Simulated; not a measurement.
# Calculated records

```
! title: Magnetic state of BaIrO3 from several starts
! method: PBEsol with U = 2 eV on Ir d; plane-wave spin-polarised DFT, collinear, default PAW files, self-consistent single point (and 2 further levels or steps)
! program: unnamed code
! settings of one run: cutoff 420 eV, 6×6×2 k-mesh, Fermi-Dirac occupations, smearing width 0.05 eV, start orbitals atoms, PAW set soft 2
! cost: 8 runs, 89 s in all on 1 × NVIDIA GB200 with 32 threads of Arm Neoverse V2, shared host (the runs of this entry)
! notes: In doubt: couplings from runs with rigid moments are approximate, which bears on exchange couplings and what follows from them. The program’s warnings: filled band counts differ across k points and seeded moment not kept. Functional: PBEsol with U = 2 eV on Ir d. Moments collapse or turn in other orders of this system. The cell is a computed entry of a database, at its computed volume; whether it is the phase that this substance takes at low temperature was not checked, so the results belong to this structure alone.
! lowest state found: antiferromagnetic (initial antiferro ++−+−−)
! largest site moment in that state: 0.228 μB
! net moment a cell in that state: 0 μB
! next state: ferromagnetic, 0.924 meV a magnetic atom higher
CELL_PARAMETERS angstrom
5.06289 -2.89622 0.00000
5.06289 2.89622 0.00000
-3.46650 0.00000 14.56758
ATOMIC_POSITIONS crystal
Ba 0.76976 0.76976 0.24908
Ba 0.23024 0.23024 0.75092
Ba 0.36606 0.36606 0.07416
Ba 0.63394 0.63394 0.92584
Ba 0.14722 0.14722 0.42348
Ba 0.85278 0.85278 0.57652
Ir 0.07669 0.07669 0.17449
Ir 0.92331 0.92331 0.82551
Ir 0.00000 0.00000 0.00000
Ir 0.46180 0.46180 0.32571
Ir 0.53820 0.53820 0.67429
Ir 0.50000 0.50000 0.50000
O 0.28325 0.28325 0.23066
O 0.71675 0.71675 0.76934
O 0.29386 0.79580 0.26120
O 0.20420 0.70614 0.73880
O 0.70614 0.20420 0.73880
O 0.79580 0.29386 0.26120
O 0.88452 0.88452 0.09552
O 0.11548 0.11548 0.90448
O 0.35361 0.87336 0.08392
O 0.12664 0.64639 0.91608
O 0.64639 0.12664 0.91608
O 0.87336 0.35361 0.08392
O 0.62977 0.16455 0.40679
O 0.83545 0.37023 0.59321
O 0.37023 0.83545 0.59321
O 0.16455 0.62977 0.40679
O 0.64179 0.64179 0.42298
O 0.35821 0.35821 0.57702
```

[Logs and program files are shortened in this print: banners, set-up blocks, solver, clock and traceback lines can be left out without a mark of their own.]

[Logs are printed without paths, hosts, clocks, repeated set-up lines and the standing remarks that a program may print on its own settings, such as how far it seeks lower states.]

[Hosts, paths, dates, database ids (printed as entryN), source tags and the programs' standing remarks are cut or masked in the printed files.]

[Where a cell is said to come from a database of computed structures, the database is the Materials Project.]
